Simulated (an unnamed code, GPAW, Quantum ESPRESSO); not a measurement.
# Bands by layer and vacuum level of monolayer Ta2CS2, part 3 of 8

How far below the vacuum do the levels of monolayer Ta2CS2 lie, and where along the normal do they sit? Spin–orbit coupling is left out of the bands unless a step names it.

unnamed code, Quantum ESPRESSO 7.5 and GPAW 26.7.0; DFT, LDA, plane-wave PAW, default files, scalar-relativistic (the session's first sound run).

So far, work function, upper face (eV): step 3 (relaxation) 5.54.

**4. Layer-resolved bands, DOS and potential (continued)**

The DOS has structure finer than the step of the table below, so its rows give means over 0.5 eV, whole bins alone (the curve runs from -16.7 to 4.12 eV). Peaks (eV: height): total -4.88: 7.49, -2.48: 5.24, 2.02: 4.36, 3.23: 5.93; S 3p -5.88: 1.56, -5.08: 2.24, -2.48: 3.39, 3.23: 1.43; Ta 5d -4.88: 2.90, 2.02: 3.16, 3.23: 3.88, 3.73: 3.32; C 2p -6.47: 0.747, -5.88: 0.850, -4.88: 2.49, 1.93: 0.438; S 3s -12.68: 2.61, -11.88: 0.583.

* holds the states left over by the projection beside any projected weight of its own. DOS against E, zero at the Fermi level; means over each step; 7 of 8 lines; values in states/eV/cell:

```
E (eV)   total     S 3p    Ta 5d     C 2p     S 3s     C 2s    Ta 6s
 -15.5  9.7e-6        0        0        0   4.1e-6        0   4.7e-6
 -15.0  0.0719  0.00102   5.5e-5   7.5e-5   0.0307  0.00601   0.0338
 -14.5   0.397  0.00833  0.00158  0.00158    0.183   0.0312    0.168
 -14.0   0.923   0.0240   0.0199   0.0119    0.562   0.0324    0.260
 -13.5    1.46   0.0514    0.105   0.0147    0.986   0.0303    0.254
 -13.0    2.93   0.0743    0.509   0.0123     2.04   0.0741    0.192
 -12.5    2.19   0.0356    0.389  0.00486     1.67   0.0235   0.0491
 -12.0    1.88   0.0119    0.392  0.00886    0.357    0.867    0.182
 -11.5    1.91   0.0119    0.470  0.00778    0.235     1.01    0.103
 -11.0   0.230  0.00128   0.0402   3.3e-4   0.0510    0.122  0.00547
 -10.5       0        0        0        0        0   2.7e-6        0
 -10.0       0        0        0        0        0        0        0
  -9.5       0        0        0        0        0        0        0
  -9.0       0        0        0        0        0        0        0
  -8.5  4.6e-5   8.8e-6   1.7e-5   1.2e-5        0        0   7.1e-6
  -8.0   0.119   0.0221   0.0430   0.0324  0.00216   3.2e-4   0.0177
  -7.5   0.821    0.140    0.301    0.230   0.0322  0.00485    0.103
  -7.0    1.38    0.200    0.489    0.433   0.0686   0.0125    0.153
  -6.5    1.55    0.197    0.533    0.540   0.0926   0.0129    0.146
  -6.0    2.55    0.892    0.765    0.593   0.0592   0.0124    0.178
  -5.5    2.14    0.738    0.688    0.517   0.0332   0.0117    0.110
  -5.0    6.07     1.86     2.26     1.69   0.0545   0.0188   0.0269
  -4.5    3.99     1.26     1.52     1.01   0.0624   0.0133   0.0155
  -4.0    3.11     1.53     1.10    0.287   0.0743   0.0223   0.0194
  -3.5    3.28     1.85    0.982    0.216   0.0935   0.0250   0.0333
  -3.0    3.31     2.04    0.845    0.187    0.106   0.0269   0.0363
  -2.5    4.65     2.93     1.18    0.236    0.128   0.0394   0.0425
  -2.0    2.24     1.33    0.673    0.107   0.0424   0.0242   0.0200
  -1.5    1.71    0.953    0.506    0.195  0.00650  0.00386  0.00587
  -1.0    1.42    0.579    0.664    0.134  0.00546  0.00472  0.00655
  -0.5    1.16    0.385    0.637   0.0983  0.00557  0.00361  0.00456
   0.0    1.34    0.472    0.704    0.127  0.00245  0.00183  0.00792
   0.5    1.17    0.366    0.704   0.0684  0.00253  0.00417  0.00196
   1.0    1.35    0.301    0.904   0.0889  0.00298  0.00448   0.0153
   1.5    1.48    0.180     1.09    0.117   0.0138  0.00420   0.0174
   2.0    3.68    0.372     2.68    0.369   0.0328  0.00767   0.0552
   2.5    3.05    0.451     2.16    0.266   0.0235  0.00390   0.0353
   3.0    4.74    0.856     3.33    0.271   0.0536  0.00246   0.0650
   3.5    4.06    0.746     2.90    0.162   0.0430  0.00257   0.0515
```

This run's widths, added to any smearing of the DOS itself: Gaussian 0.3 eV, Lorentzian 0.05 eV. Intensity against binding energy, zero at the Fermi level; values in % of the maximum within 13 eV:

```
binding energy (eV)  21.2 eV  150 eV  1253.6 eV  1486.7 eV  9251.7 eV
                 -1    0.181   0.215      0.229      0.226      0.190
                  0     9.57    7.59       11.6       11.7       10.1
                  1     20.9    20.0       25.7       25.7       21.7
                  2     26.4    45.5       35.2       34.1       26.0
                  3     36.5    70.0       49.5       47.6       36.0
                  4     40.6    54.6       51.5       50.6       41.0
                  5     91.4    80.7       93.2       93.0       79.5
                  6     33.8    38.0       37.2       36.8       34.3
                  7     20.6    15.1       22.2       22.4       23.7
                  8     1.98    1.55       2.18       2.20       2.36
                  9    0.148   0.238      0.254      0.252      0.250
                 10   0.0834   0.299      0.292      0.287      0.292
                 11    0.448    5.77       4.43       4.29       4.08
                 12        -    41.9       35.2       34.4       35.6
                 13        -    64.7       77.4       76.4       88.7
                 14        -    19.1       19.5       19.1       27.2
                 15        -    1.36       1.36       1.34       2.16
                 16        -   0.137      0.144      0.142      0.172
```

Maxima picked by a test of local sharpness, so broad peaks and shoulders can be missing; peaks within 0.45 eV of a curve's cut are left out. Valence peaks, by row, the first 40 of 50 rows:

| photon energy (eV) | binding energy (eV) | height (% of the maximum within 13 eV) | main shell | its share (%) |
| --- | --- | --- | --- | --- |
| 21.2 | 6.55 | 24.8 | Ta 5d | 62.13 |
| 21.2 | 5.85 | 42 | Ta 5d | 60.11 |
| 21.2 | 4.9 | 100 | Ta 5d | 63.3 |
| 21.2 | 3.55 | 39.98 | Ta 5d | 65.66 |
| 21.2 | 2.45 | 50.51 | Ta 5d | 60.6 |
| 21.2 | 1.25 | 24.89 | Ta 5d | 68.36 |
| 21.2 | 0.7 | 26.8 | Ta 5d | 80.58 |
| 21.2 | 0.15 | 12.69 | Ta 5d | 81.33 |
| 150 | 12.8 | 73.16 | S 3s | 90.38 |
| 150 | 11.85 | 52.06 | C 2s | 71.26 |
| 150 | 6.55 | 18.08 | S 3p | 38.69 |
| 150 | 5.85 | 48.06 | S 3p | 72.85 |
| 150 | 4.95 | 83.11 | S 3p | 66.85 |
| 150 | 3.45 | 65.63 | S 3p | 86.04 |
| 150 | 2.5 | 100 | S 3p | 88.67 |
| 150 | 1.4 | 33.57 | S 3p | 87.25 |
| 150 | 0.7 | 21.57 | S 3p | 78.34 |
| 150 | 0.1 | 9.676 | S 3p | 77.8 |
| 1254 | 12.8 | 88.45 | S 3s | 75.09 |
| 1254 | 11.85 | 43.21 | Ta 5d | 41.75 |
| 1254 | 6.55 | 26.02 | Ta 5d | 75.98 |
| 1254 | 5.85 | 46.13 | Ta 5d | 70.22 |
| 1254 | 4.9 | 100 | Ta 5d | 81.21 |
| 1254 | 4.25 | 57.64 | Ta 5d | 76.06 |
| 1254 | 3.5 | 52.74 | Ta 5d | 63.38 |
| 1254 | 2.5 | 68.72 | Ta 5d | 56.78 |
| 1254 | 1.25 | 29.92 | Ta 5d | 72.96 |
| 1254 | 0.7 | 32.91 | Ta 5d | 84.18 |
| 1254 | 0.15 | 15.54 | Ta 5d | 85.19 |
| 1487 | 12.8 | 87.32 | S 3s | 74.16 |
| 1487 | 11.85 | 42.23 | Ta 5d | 44.1 |
| 1487 | 6.55 | 26.28 | Ta 5d | 77.65 |
| 1487 | 5.85 | 45.6 | Ta 5d | 73.33 |
| 1487 | 4.9 | 100 | Ta 5d | 83.83 |
| 1487 | 4.25 | 57.21 | Ta 5d | 79.11 |
| 1487 | 3.5 | 51.24 | Ta 5d | 67.34 |
| 1487 | 2.5 | 65.92 | Ta 5d | 61.1 |
| 1487 | 1.25 | 29.41 | Ta 5d | 76.62 |
| 1487 | 0.7 | 33.03 | Ta 5d | 86.56 |
| 1487 | 0.15 | 15.63 | Ta 5d | 87.43 |

The planar mean, electrostatic potential oscillates, so the rows of the table below give means over windows of 1 Å about each position, cut where the curve ends. Its maxima inside the range that stand out by 2 % of the span (Å: eV): 8.1: -6.40, 10.6: -10.5, 12.4: -6.40. Its minima: 7.7: -8.13, 9.1: -18.1, 11.4: -18.1, 12.9: -8.13.

From the Fermi level. Planar mean, electrostatic potential against z; means over each step:

z (Å), planar mean, electrostatic potential (eV) and a bar from the least value:
```
        0        5.5 ##############################
        1        5.5 ##############################
        2        5.5 ##############################
        3        5.5 ##############################
        4        5.5 ##############################
        5        5.5 ##############################
        6        4.9 #############################
        7       -3.1 ##################
        8       -7.5 ###########
        9      -15.3 
       10      -11.2 ######
       11      -13.7 ##
       12      -11.3 ######
       13       -7.3 ###########
       14        1.6 ########################
       15        5.4 ##############################
       16        5.5 ##############################
       17        5.5 ##############################
       18        5.5 ##############################
       19        5.5 ##############################
       20        5.5 ##############################
```

The intensity has structure finer than the step of the table below, so its rows give means over 1 eV, whole bins alone (the curve runs from -16.7 to 1.43 eV). Peaks (eV: height): S K-beta -2.6: 99.8; S K-beta, E along x -4.9: 73.1, -2.6: 88.9; S K-beta, E along y -4.9: 73.1, -2.6: 88.9; S K-beta, E along z -2.7: 123; S L2,3 -12.8: 99.6.

Shapes are the site's partial DOS without matrix elements, which overweights lines from ligand s bands. Table of intensity by emission energy less the core level's binding energy, zero at the Fermi level; means over each step; 7 of 10 lines; values in % of the unpolarised maximum:

```csv
emission energy less the core level's binding energy (eV),S K-beta,"S K-beta, E along x","S K-beta, E along y","S K-beta, E along z","S L2,3",Ta L-beta5,C K
-16,0.339,0.330,0.330,0.357,0.178,11.9,0.0284
-15,0.602,0.565,0.565,0.674,3.22,16.0,0.0696
-14,1.61,1.62,1.62,1.59,26.5,21.5,0.643
-13,2.65,2.44,2.44,3.07,80.0,27.1,0.746
-12,1.55,1.37,1.37,1.92,27.9,30.6,0.530
-11,1.11,1.11,1.11,1.09,4.57,31.8,0.221
-10,1.24,1.25,1.25,1.21,0.202,33.6,0.152
-9,1.97,2.03,2.03,1.83,0.107,39.5,0.307
-8,5.20,5.58,5.58,4.44,0.516,50.7,5.25
-7,13.2,13.3,13.3,12.9,3.07,66.5,25.6
-6,34.2,39.9,39.9,22.9,2.93,83.6,36.3
-5,61.6,68.1,68.1,48.4,2.39,96.4,74.0
-4,72.3,63.4,63.4,90.2,3.49,99.2,27.9
-3,92.4,79.1,79.1,119,5.07,92.8,13.1
-2,72.1,68.9,68.9,78.5,2.54,80.8,10.1
-1,33.7,35.4,35.4,30.2,0.325,66.0,9.31
0,12.5,11.8,11.8,13.1,0.105,50.2,2.97
```

Window up to 4.1 eV. Shell moments, by row:

```
element  shell  occupied states an atom  centre of occupied part (eV)  rms width of occupied part (eV)  centre up to the window's top (eV)  rms width up to the window's top (eV)
      S     3s                    1.746                        -11.89                            2.961                              -11.46                                  3.829
      S     3p                    4.328                        -3.588                            1.866                              -2.495                                    2.9
     Ta     6s                   0.5426                        -10.05                            3.947                               -8.42                                  5.669
     Ta    6p*                   0.2767                        -5.558                            3.666                              -1.885                                  4.973
     Ta     5d                    3.847                        -4.951                            3.292                              -1.088                                  4.472
      C     2s                    1.217                        -11.06                            2.483                              -10.85                                  2.954
      C     2p                    3.309                        -4.904                             1.79                              -3.539                                  3.285
```

The broadened DOS, unweighted empty DOS by E, zero at the Fermi level; read off at these points:

E (eV), broadened DOS, unweighted empty DOS (states/eV/cell) and a bar:
```
    -0.93       0.00 
    -0.72       0.00 
    -0.53       0.01 
    -0.33       0.11 #
    -0.03       0.73 #####
     0.17       1.17 #######
     0.38       1.25 ########
     0.57       1.18 ########
     0.78       1.22 ########
     0.97       1.33 ########
     1.18       1.36 #########
     1.48       1.57 ##########
     1.68       2.12 #############
     1.88       3.02 ###################
     2.08       3.63 #######################
     2.17       3.64 #######################
     2.27       3.50 ######################
     2.48       3.24 #####################
     2.67       3.55 #######################
     2.98       4.50 #############################
     3.17       4.72 ##############################
     3.38       4.37 ############################
     3.58       3.87 #########################
```

Recipe: projected DOS times atomic cross section and asymmetry factor (unpolarised light, 54.7° from the beam), occupied states only, Fermi edge at 77 K, a Lorentzian width of 0.05 eV growing by 0 eV per eV of binding energy, and a resolution of 0.3 eV. Each atom is damped by exp[−depth/(λ cos θ)], θ = 30° from the normal, λ from the universal curve. The files freeze Ta 4f, so the spectra stop above those lines. Curves are cut 10 eV under the photon energy, above any shell that the free atom's threshold puts out of reach, or at the lower edge of the window: 11.2 eV at 21.2 eV, 16.7 eV at 150 eV, 16.7 eV at 1253.6 eV, 16.7 eV at 1486.7 eV and 16.7 eV at 9251.7 eV. A star in tables and legends marks shells that hold the states left over by the projection (0.9 % of the filled ones), a stand-in for orbitals that the files don't project on. Matrix elements of the solid and inelastic losses aren't modelled, nor non-dipole terms, which matter above 3 keV.

How the area divides among the shells (%):

```
shell  21.2 eV  150 eV  1253.6 eV  1486.7 eV  9251.7 eV
 S 3s      0.0    21.6       22.1       21.9       27.4
 S 3p     17.9    56.9       16.4       14.0        3.4
Ta 6s      0.0     0.5        1.4        1.5        7.1
Ta 5d     65.2     6.0       56.9       59.6       59.9
 C 2s      0.2     8.4        2.7        2.4        1.2
 C 2p     16.6     6.4        0.3        0.2        0.0
```

Cross sections used, in Mb an electron:

| shell | 21.2 eV | 150 eV | 1253.6 eV | 1486.7 eV | 9251.7 eV |
| --- | --- | --- | --- | --- | --- |
| S 3s | - | 0.067 | 0.0014 | 9.8e-4 | 1.0e-5 |
| S 3p | 1.1 | 0.071 | 4.3e-4 | 2.5e-4 | 5.0e-7 |
| Ta 6s | 0.025 | 0.0056 | 3.0e-4 | 2.3e-4 | 8.5e-6 |
| Ta 5d | 5.2 | 0.0093 | 0.0017 | 0.0012 | 1.0e-5 |
| C 2s | 0.58 | 0.084 | 5.0e-4 | 3.1e-4 | 1.3e-6 |
| C 2p | 2.7 | 0.024 | 1.9e-5 | 9.8e-6 | 6.5e-9 |

Regions along c: top from 11.4 to 17.1 Å, middle from 9.2 to 11.4 Å. The top region's edge passes close to a layer, so the weights are only a guide.

States with weight above 0.08 nearest the zero at K of the zone, within the window kept, -7.8 to 3.1 eV (levels that the program groups as degenerate share a row):

| E (eV) | weight, total | weight, top | weight, middle |
| --- | --- | --- | --- |
| -6.28 | 2.00 | 0.34 | 1.31 |
| -5.42 | 1.00 | 0.45 | 0.10 |
| -5.36 | 1.00 | 0.43 | 0.14 |
| -4.18 | 1.00 | 0.19 | 0.61 |
| -3.90 | 2.00 | 0.79 | 0.43 |
| -3.53 | 2.00 | 0.88 | 0.25 |
| 0.90 | 1.00 | 0.34 | 0.33 |
| 0.95 | 2.00 | 0.48 | 1.03 |

States with weight above 0.08 nearest the zero at Γ of the zone, within the window kept, -7.8 to 3.1 eV (levels that the program groups as degenerate share a row):

```csv
E (eV),"weight, total","weight, top","weight, middle"
-7.57,1.00,0.27,0.46
-5.13,2.00,0.32,1.35
-4.12,1.00,0.44,0.12
-2.32,1.00,0.39,0.23
-2.18,2.00,0.82,0.36
-0.74,2.00,0.50,0.99
-0.27,1.00,0.31,0.38
-0.08,2.00,0.82,0.35
1.88,2.00,0.64,0.73
2.16,1.00,0.25,0.51
```

States with weight above 0.08 nearest the zero at M of the zone, within the window kept, -7.8 to 3.1 eV (levels that the program groups as degenerate share a row):

| E (eV) | weight, total | weight, top | weight, middle |
| --- | --- | --- | --- |
| -4.95 | 1.00 | 0.16 | 0.69 |
| -4.78 | 1.00 | 0.27 | 0.46 |
| -4.67 | 1.00 | 0.29 | 0.43 |
| -4.31 | 1.00 | 0.33 | 0.34 |
| -2.58 | 1.00 | 0.40 | 0.20 |
| -2.51 | 1.00 | 0.45 | 0.10 |
| -2.35 | 1.00 | 0.39 | 0.23 |
| -1.48 | 1.00 | 0.39 | 0.22 |
| 1.57 | 1.00 | 0.31 | 0.38 |
| 2.70 | 1.00 | 0.27 | 0.46 |

The largest force component on a free atom is 0.146 eV/Å. The relaxation held a dispersion term that this run leaves out, so the two needn't agree; the term doesn't enter the levels. At the Fermi level the DOS is 1.69 states/eV a cell, and on the broadened curves Ta 5d holds 51 % of the total there.

The run (unnamed code, SCF, states at listed k-points, fields at the nuclei and DOS, LDA, Ta2CS2, 5 atoms, k-mesh 12×12×1, cutoff 420 eV) took 5.6 s on 4 threads of Arm Neoverse V2, shared host.

(Part 3 of 8 ends here.)

[Logs are printed without paths, hosts, clocks, repeated set-up lines and the standing remarks that a program may print on its own settings, such as how far it seeks lower states.]

[Hosts, paths, dates, database ids (printed as entryN), source tags and the programs' standing remarks are cut or masked in the printed files.]

[Maps of the electrostatic potential energy from the unnamed code leave out the sawtooth potential of an applied field or a dipole correction, so their vacuum need not be flat; work functions include it.]
